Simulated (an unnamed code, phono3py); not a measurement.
# Scattering channels in AlAs (F-43m), one at a time, part 4 of 5

Aim: with force constants in hand, see how mesh, solver, isotopes and boundaries change the conductivity of AlAs.

What experiment has found for this phase:
- thermal conductivity 98 W/m/K near room temperature (given in “Combining the AFLOW GIBBS and Elastic Libraries to efficiently and robustly screen thermo-mechanical properties of solids”, 2017, arXiv:1611.05714)

phono3py 4.10.0; DFT LDA, scalar-relativistic, plane waves, PAW; PAW set soft_1; phono3py on the unnamed code's force constants.

So far, κ at 300 K (W/m/K): step 2 (relaxation-time solution) 76.6; step 13 (boundary mean free path 100 micrometre) 76.2; step 15 (solver RTA with coherences (SMM19)) 77; step 16 (delta function Gaussian, sigma 0.03 THz) 76.7; step 17 (delta function Gaussian, sigma 0.05 THz) 75.8.

### 19. Without the dipole term, third order supercell 3×3×3, supercell 6×6×6

Dropping the dipole term tests how much its part of the interpolation matters for κ.

Input file phono3py.yaml:

```yaml
phono3py:
  version: "4.10.0"
  frequency_unit_conversion_factor: 15.633302
  symmetry_tolerance: 1.00000e-05

physical_unit:
  atomic_mass: "AMU"
  length: "angstrom"

space_group:
  type: "F-43m"
  number: 216
  Hall_symbol: "F -4 2 3"

primitive_matrix:
- [  1.000000000000000,  0.000000000000000,  0.000000000000000 ]
- [  0.000000000000000,  1.000000000000000,  0.000000000000000 ]
- [  0.000000000000000,  0.000000000000000,  1.000000000000000 ]

supercell_matrix:
- [   3,   0,   0 ]
- [   0,   3,   0 ]
- [   0,   0,   3 ]

# [primitive_cell block left out]
unit_cell:
  lattice:
  - [     0.000000000000000,     2.814436708000000,     2.814436708000000 ] # a
  - [     2.814436708000000,     0.000000000000000,     2.814436708000000 ] # b
  - [     2.814436708000000,     2.814436708000000,     0.000000000000000 ] # c
  points:
  - symbol: Al # 1
    coordinates: [  0.000000000000000,  0.000000000000000,  0.000000000000000 ]
    mass: 26.981538
    reduced_to: 1
  - symbol: As # 2
    coordinates: [  0.250000000000000,  0.250000000000000,  0.250000000000000 ]
    mass: 74.921595
    reduced_to: 2

# [supercell block left out]
phonon_supercell_matrix:
- [   6,   0,   0 ]
- [   0,   6,   0 ]
- [   0,   0,   6 ]

# [phonon_primitive_cell block left out]
# [phonon_supercell block left out]
nac:
  born_effective_charge:
  - # 1 (Al)
    - [  2.148050712557910,  0.000000000000000,  0.000000000000000 ]
    - [  0.000000000000000,  2.148050712557910,  0.000000000000000 ]
    - [  0.000000000000000,  0.000000000000000,  2.148050712557910 ]
  - # 2 (As)
    - [ -2.148050712557910,  0.000000000000000,  0.000000000000000 ]
    - [  0.000000000000000, -2.148050712557910,  0.000000000000000 ]
    - [  0.000000000000000,  0.000000000000000, -2.148050712557910 ]
  dielectric_constant:
    - [  9.438149166309426,  0.000000000000000,  0.000000000000000 ]
    - [  0.000000000000000,  9.438149166309424,  0.000000000000000 ]
    - [  0.000000000000000,  0.000000000000000,  9.438149166309429 ]
  unit_conversion_factor: 14.399645
```

Started as:

```
phono3py phono3py.yaml --mesh 19 19 19 --br --isotope --nonac --ts 100 300 600
```

Log:

```text
Rust backend (phonors) using rayon (8 threads).
Running in phono3py.load mode.
Spglib version 2.8.0
----------------------------- General settings -----------------------------
Run mode: conductivity-RTA
HDF5 data compression filter: gzip
Crystal structure was read from "phono3py.yaml".
Supercell (dim): [3 3 3]
Phonon supercell (dim-fc2): [6 6 6]
Primitive matrix:
  [1. 0. 0.]
  [0. 1. 0.]
  [0. 0. 1.]
Spacegroup: F-43m (216)
Use -v option to watch primitive cell, unit cell, and supercell structures.
fc3 was read from "fc3.hdf5".
fc2 was read from "fc2.hdf5".
----------------------------- Force constants ------------------------------
Max drift of fc3: 0.00000000 (zzz) 0.00000000 (zzz) 0.00000000 (zzz)
Max drift of fc2: -0.00000000 (zz) -0.00000000 (zz)
--------------------------- Calculation settings ---------------------------
BZ integration: Tetrahedron-method
Temperature:  100.0  300.0  600.0
Cutoff frequency: 0.01
Mesh sampling: [ 19 19 19 ]
Generating grid system ... [ 19 19 19 ]
fc3-r2q-transformation over three atoms: True
--------------------------- Phonon calculations ----------------------------
Running harmonic phonon calculations...
-------------------- Lattice thermal conductivity (RTA) --------------------
Running heat capacity calculations...
Running velocity calculations...
Running isotope scattering calculations with tetrahedron method...
======================= Grid point 0 (1/220) =======================
q-point: ( 0.00  0.00  0.00)
Boundary mean free path (millimeter): 1000.000
Mass variance parameters: 0.00e+00 0.00e+00
Number of triplets: 220
Frequency     group velocity (x, y, z)     |gv|
  -0.000   (   0.000    0.000    0.000)    0.000
  -0.000   (   0.000    0.000    0.000)    0.000
  -0.000   (   0.000    0.000    0.000)    0.000
  10.749   (   0.000    0.000    0.000)    0.000
  10.749   (   0.000    0.000   -0.000)    0.000
  10.749   (   0.000    0.000    0.000)    0.000
======================= Grid point 1 (2/220) =======================
q-point: ( 0.05  0.00  0.00)
Boundary mean free path (millimeter): 1000.000
Mass variance parameters: 0.00e+00 0.00e+00
Number of triplets: 670
Frequency     group velocity (x, y, z)     |gv|
   0.471   ( -16.519   16.519   16.519)   28.612
   0.471   ( -16.519   16.519   16.519)   28.612
   1.005   ( -35.553   35.553   35.553)   61.579
  10.732   (   1.203   -1.203   -1.203)    2.084
  10.732   (   1.203   -1.203   -1.203)    2.084
  10.936   ( -12.282   12.282   12.282)   21.273
[217 grid points left out]
======================= Grid point 1647 (220/220) =======================
q-point: (-0.26  0.47  0.21)
Boundary mean free path (millimeter): 1000.000
Mass variance parameters: 0.00e+00 0.00e+00
Number of triplets: 1810
Frequency     group velocity (x, y, z)     |gv|
   3.639   (   9.496    4.301   -0.000)   10.424
   3.950   (  -4.860    1.307    0.000)    5.032
   5.815   (   0.406   -2.207    0.000)    2.244
  10.025   (   5.020   -0.156   -0.000)    5.023
  10.118   (  -3.337    5.540   -0.000)    6.468
  10.259   (  -4.124   -8.639    0.000)    9.573
=================== End of collection of collisions ===================
----------- Thermal conductivity (W/m-k) with tetrahedron method -----------
#  T(K)        xx         yy         zz         yz         xz         xy
  100.0     312.934    312.934    312.934     -0.000      0.000      0.000
  300.0      78.673     78.673     78.673     -0.000      0.000      0.000
  600.0      38.375     38.375     38.375     -0.000      0.000      0.000

Thermal conductivity related properties were written into
"kappa-m191919.hdf5".
Summary of calculation was written in "phono3py.yaml".
```

Run time: 22 s. Hardware: 8 threads of Arm Neoverse V2, shared host; peak memory 0.26 GiB.

This step gave:

```yaml
kappa_at_300_k: 78.67 W/m/K
kappa_xx_yy_zz_at_300_k: 78.67, 78.67, 78.67 W/m/K
```

W/m/K. Kappa, by row:

| T (K) | xx | yy | zz | yz | xz | xy |
| --- | --- | --- | --- | --- | --- | --- |
| 100 | 312.9 | 312.9 | 312.9 | 0 | 0 | 0 |
| 300 | 78.67 | 78.67 | 78.67 | 0 | 0 | 0 |
| 600 | 38.38 | 38.38 | 38.38 | 0 | 0 | 0 |

κ at 300 K goes from 76.6 to 78.7 W/(m K). Only the interpolation between the solved wavevectors changes, and the fewer these are, the more it matters.

### 20. A changed mass, third order supercell 3×3×3, supercell 6×6×6

Changing one mass at fixed force constants separates the effect of mass from that of bonding.

phono3py.yaml is that of step 19.

Started as:

```
phono3py phono3py.yaml --mesh 19 19 19 --br --mass 26.982 93.652 --ts 100 300 600
```

Log:

```text
[banner, memory and clock lines left out]
Rust backend (phonors) using rayon (8 threads).
Running in phono3py.load mode.
Spglib version 2.8.0
----------------------------- General settings -----------------------------
Run mode: conductivity-RTA
HDF5 data compression filter: gzip
Crystal structure was read from "phono3py.yaml".
Supercell (dim): [3 3 3]
Phonon supercell (dim-fc2): [6 6 6]
Primitive matrix:
  [1. 0. 0.]
  [0. 1. 0.]
  [0. 0. 1.]
Spacegroup: F-43m (216)
Use -v option to watch primitive cell, unit cell, and supercell structures.
NAC parameters were read from "phono3py.yaml".
fc3 was read from "fc3.hdf5".
fc2 was read from "fc2.hdf5".
----------------------------- Force constants ------------------------------
Max drift of fc3: 0.00000000 (zzz) 0.00000000 (zzz) 0.00000000 (zzz)
Max drift of fc2: -0.00000000 (zz) -0.00000000 (zz)
--------------------------- Calculation settings ---------------------------
Non-analytical term correction (NAC): True
NAC unit conversion factor:  14.39964
BZ integration: Tetrahedron-method
Temperature:  100.0  300.0  600.0
Cutoff frequency: 0.01
Mesh sampling: [ 19 19 19 ]
Generating grid system ... [ 19 19 19 ]
fc3-r2q-transformation over three atoms: True
--------------------------- Phonon calculations ----------------------------
  PRB 50, 13035(R) (1994), PRB 55, 10355 (1997)
  G-cutoff distance: 1.17, Number of G-points: 307, Lambda: 0.37
Running harmonic phonon calculations...
-------------------- Lattice thermal conductivity (RTA) --------------------
Running heat capacity calculations...
Running velocity calculations...
======================= Grid point 0 (1/220) =======================
q-point: ( 0.00  0.00  0.00)
Boundary mean free path (millimeter): 1000.000
Number of triplets: 220
Frequency     group velocity (x, y, z)     |gv|
  -0.000   (   0.000    0.000    0.000)    0.000
  -0.000   (   0.000    0.000    0.000)    0.000
   0.000   (   0.000    0.000    0.000)    0.000
  10.461   (   0.000    0.000    0.000)    0.000
  10.461   (  -0.000    0.000   -0.000)    0.000
  10.461   (  -0.000    0.000    0.000)    0.000
======================= Grid point 1 (2/220) =======================
q-point: ( 0.05  0.00  0.00)
Boundary mean free path (millimeter): 1000.000
Number of triplets: 670
Frequency     group velocity (x, y, z)     |gv|
   0.431   ( -15.138   15.138   15.138)   26.220
   0.431   ( -15.138   15.138   15.138)   26.220
   0.943   ( -33.084   33.084   33.084)   57.303
  10.442   (   1.295   -1.295   -1.295)    2.243
  10.442   (   1.295   -1.295   -1.295)    2.243
  11.511   (   0.238   -0.238   -0.238)    0.412
[217 grid points left out]
======================= Grid point 1647 (220/220) =======================
q-point: (-0.26  0.47  0.21)
Boundary mean free path (millimeter): 1000.000
Number of triplets: 1810
Frequency     group velocity (x, y, z)     |gv|
   3.355   (  10.117    4.328   -0.000)   11.004
   3.623   (  -5.719    0.771    0.000)    5.771
   5.205   (   0.234   -1.967    0.000)    1.981
   9.744   (   0.789    0.060   -0.000)    0.792
   9.982   (   0.181    8.938   -0.000)    8.940
  10.151   (  -3.402  -12.286    0.000)   12.749
=================== End of collection of collisions ===================
----------- Thermal conductivity (W/m-k) with tetrahedron method -----------
#  T(K)        xx         yy         zz         yz         xz         xy
  100.0     279.179    279.179    279.179     -0.000      0.000      0.000
  300.0      79.581     79.581     79.581     -0.000      0.000      0.000
  600.0      39.558     39.558     39.558     -0.000      0.000      0.000

Thermal conductivity related properties were written into
"kappa-m191919.hdf5".
Summary of calculation was written in "phono3py.yaml".
```

Run time: 19 s. Hardware: 8 threads; peak memory 0.26 GiB.

Numbers from this step:

* κ at 300 K: 79.58 W/m/K
* κ xx, yy, zz at 300 K: 79.58, 79.58, 79.58 W/m/K

W/m/K. Kappa, by row:

| T (K) | xx | yy | zz | yz | xz | xy |
| --- | --- | --- | --- | --- | --- | --- |
| 100 | 279.2 | 279.2 | 279.2 | 0 | 0 | 0 |
| 300 | 79.58 | 79.58 | 79.58 | 0 | 0 | 0 |
| 600 | 39.56 | 39.56 | 39.56 | 0 | 0 | 0 |

Without isotope scattering in either run, κ at 300 K goes from 76.6 to 79.6 W/(m K).

### 21. Mass disorder, third order supercell 3×3×3, supercell 6×6×6

A typed mass variance takes the place of the natural one on the sites of one element, as a model of more or less disorder.

phono3py.yaml is that of step 20.

Started as:

```
phono3py phono3py.yaml --mesh 19 19 19 --br --isotope --mv 0 0.1 --ts 50 100 150 200 300 400 500 600 800
```

Log:

```text
[banner, memory and clock lines left out]
Rust backend (phonors) using rayon (8 threads).
Running in phono3py.load mode.
Spglib version 2.8.0
----------------------------- General settings -----------------------------
Run mode: conductivity-RTA
HDF5 data compression filter: gzip
Crystal structure was read from "phono3py.yaml".
Supercell (dim): [3 3 3]
Phonon supercell (dim-fc2): [6 6 6]
Primitive matrix:
  [1. 0. 0.]
  [0. 1. 0.]
  [0. 0. 1.]
Spacegroup: F-43m (216)
Use -v option to watch primitive cell, unit cell, and supercell structures.
NAC parameters were read from "phono3py.yaml".
fc3 was read from "fc3.hdf5".
fc2 was read from "fc2.hdf5".
----------------------------- Force constants ------------------------------
Max drift of fc3: 0.00000000 (zzz) 0.00000000 (zzz) 0.00000000 (zzz)
Max drift of fc2: -0.00000000 (zz) -0.00000000 (zz)
--------------------------- Calculation settings ---------------------------
Non-analytical term correction (NAC): True
NAC unit conversion factor:  14.39964
BZ integration: Tetrahedron-method
Temperature:  50.0  100.0  150.0  200.0  300.0 ... 800.0
Cutoff frequency: 0.01
Mesh sampling: [ 19 19 19 ]
Generating grid system ... [ 19 19 19 ]
fc3-r2q-transformation over three atoms: True
--------------------------- Phonon calculations ----------------------------
  PRB 50, 13035(R) (1994), PRB 55, 10355 (1997)
  G-cutoff distance: 1.17, Number of G-points: 307, Lambda: 0.37
Running harmonic phonon calculations...
-------------------- Lattice thermal conductivity (RTA) --------------------
Running heat capacity calculations...
Running velocity calculations...
Running isotope scattering calculations with tetrahedron method...
======================= Grid point 0 (1/220) =======================
q-point: ( 0.00  0.00  0.00)
Boundary mean free path (millimeter): 1000.000
Mass variance parameters: 0.00e+00 1.00e-01
Number of triplets: 220
Frequency     group velocity (x, y, z)     |gv|
  -0.000   (   0.000    0.000    0.000)    0.000
  -0.000   (   0.000    0.000    0.000)    0.000
   0.000   (   0.000    0.000    0.000)    0.000
  10.749   (   0.000    0.000    0.000)    0.000
  10.749   (   0.000    0.000    0.000)    0.000
  10.749   (   0.000    0.000   -0.000)    0.000
======================= Grid point 1 (2/220) =======================
q-point: ( 0.05  0.00  0.00)
Boundary mean free path (millimeter): 1000.000
Mass variance parameters: 0.00e+00 1.00e-01
Number of triplets: 670
Frequency     group velocity (x, y, z)     |gv|
   0.469   ( -16.473   16.473   16.473)   28.531
   0.469   ( -16.473   16.473   16.473)   28.531
   1.026   ( -36.045   36.045   36.045)   62.431
  10.730   (   1.355   -1.355   -1.355)    2.347
  10.730   (   1.355   -1.355   -1.355)    2.347
  11.824   (   0.618   -0.618   -0.618)    1.071
[217 grid points left out]
======================= Grid point 1647 (220/220) =======================
q-point: (-0.26  0.47  0.21)
Boundary mean free path (millimeter): 1000.000
Mass variance parameters: 0.00e+00 1.00e-01
Number of triplets: 1810
Frequency     group velocity (x, y, z)     |gv|
   3.641   (  10.204    4.465   -0.000)   11.138
   3.959   (  -5.456    1.110    0.000)    5.567
   5.819   (   0.378   -2.165    0.000)    2.198
  10.023   (   4.693   -0.372   -0.000)    4.707
  10.117   (  -3.032    5.741   -0.000)    6.492
  10.260   (  -4.224   -8.706    0.000)    9.677
=================== End of collection of collisions ===================
----------- Thermal conductivity (W/m-k) with tetrahedron method -----------
#  T(K)        xx         yy         zz         yz         xz         xy
   50.0      15.518     15.518     15.518     -0.000     -0.000      0.000
  100.0      12.104     12.104     12.104     -0.000     -0.000      0.000
  150.0      10.090     10.090     10.090     -0.000     -0.000      0.000
  200.0       8.863      8.863      8.863     -0.000     -0.000      0.000
  300.0       7.426      7.426      7.426     -0.000     -0.000      0.000
  400.0       6.563      6.563      6.563     -0.000     -0.000      0.000
  500.0       5.960      5.960      5.960     -0.000     -0.000      0.000
  600.0       5.502      5.502      5.502     -0.000     -0.000      0.000
  800.0       4.835      4.835      4.835     -0.000     -0.000      0.000

Thermal conductivity related properties were written into
"kappa-m191919.hdf5".
Summary of calculation was written in "phono3py.yaml".
```

Elapsed: 22 s, on 8 threads; peak memory 0.26 GiB.

Numbers from this step:

```
κ at 300 K            : 7.426 W/m/K
κ xx, yy, zz at 300 K : 7.426, 7.426, 7.426 W/m/K
```

W/m/K. Kappa, by row:

| T (K) | xx | yy | zz | yz | xz | xy |
| --- | --- | --- | --- | --- | --- | --- |
| 50 | 15.52 | 15.52 | 15.52 | 0 | 0 | 0 |
| 100 | 12.1 | 12.1 | 12.1 | 0 | 0 | 0 |
| 150 | 10.09 | 10.09 | 10.09 | 0 | 0 | 0 |
| 200 | 8.863 | 8.863 | 8.863 | 0 | 0 | 0 |
| 300 | 7.426 | 7.426 | 7.426 | 0 | 0 | 0 |
| 400 | 6.563 | 6.563 | 6.563 | 0 | 0 | 0 |
| 500 | 5.96 | 5.96 | 5.96 | 0 | 0 | 0 |
| 600 | 5.502 | 5.502 | 5.502 | 0 | 0 | 0 |
| 800 | 4.835 | 4.835 | 4.835 | 0 | 0 | 0 |

κ at 300 K goes from 76.6 in the base run to 7.43 W/(m K).

[end of part 4 of 5]

[Logs are printed without paths, hosts, clocks, repeated set-up lines and the standing remarks that a program may print on its own settings, such as how far it seeks lower states.]

[Hosts, paths, dates, database ids (printed as entryN), source tags and the programs' standing remarks are cut or masked in the printed files.]

[A step with changed settings may run another functional than the one named; its input shows which.]

[Pressures of single members of a volume series are the stress at the run's cutoff; with an incomplete basis they can lie off −dE/dV of the same runs, and they are not shown converged.]
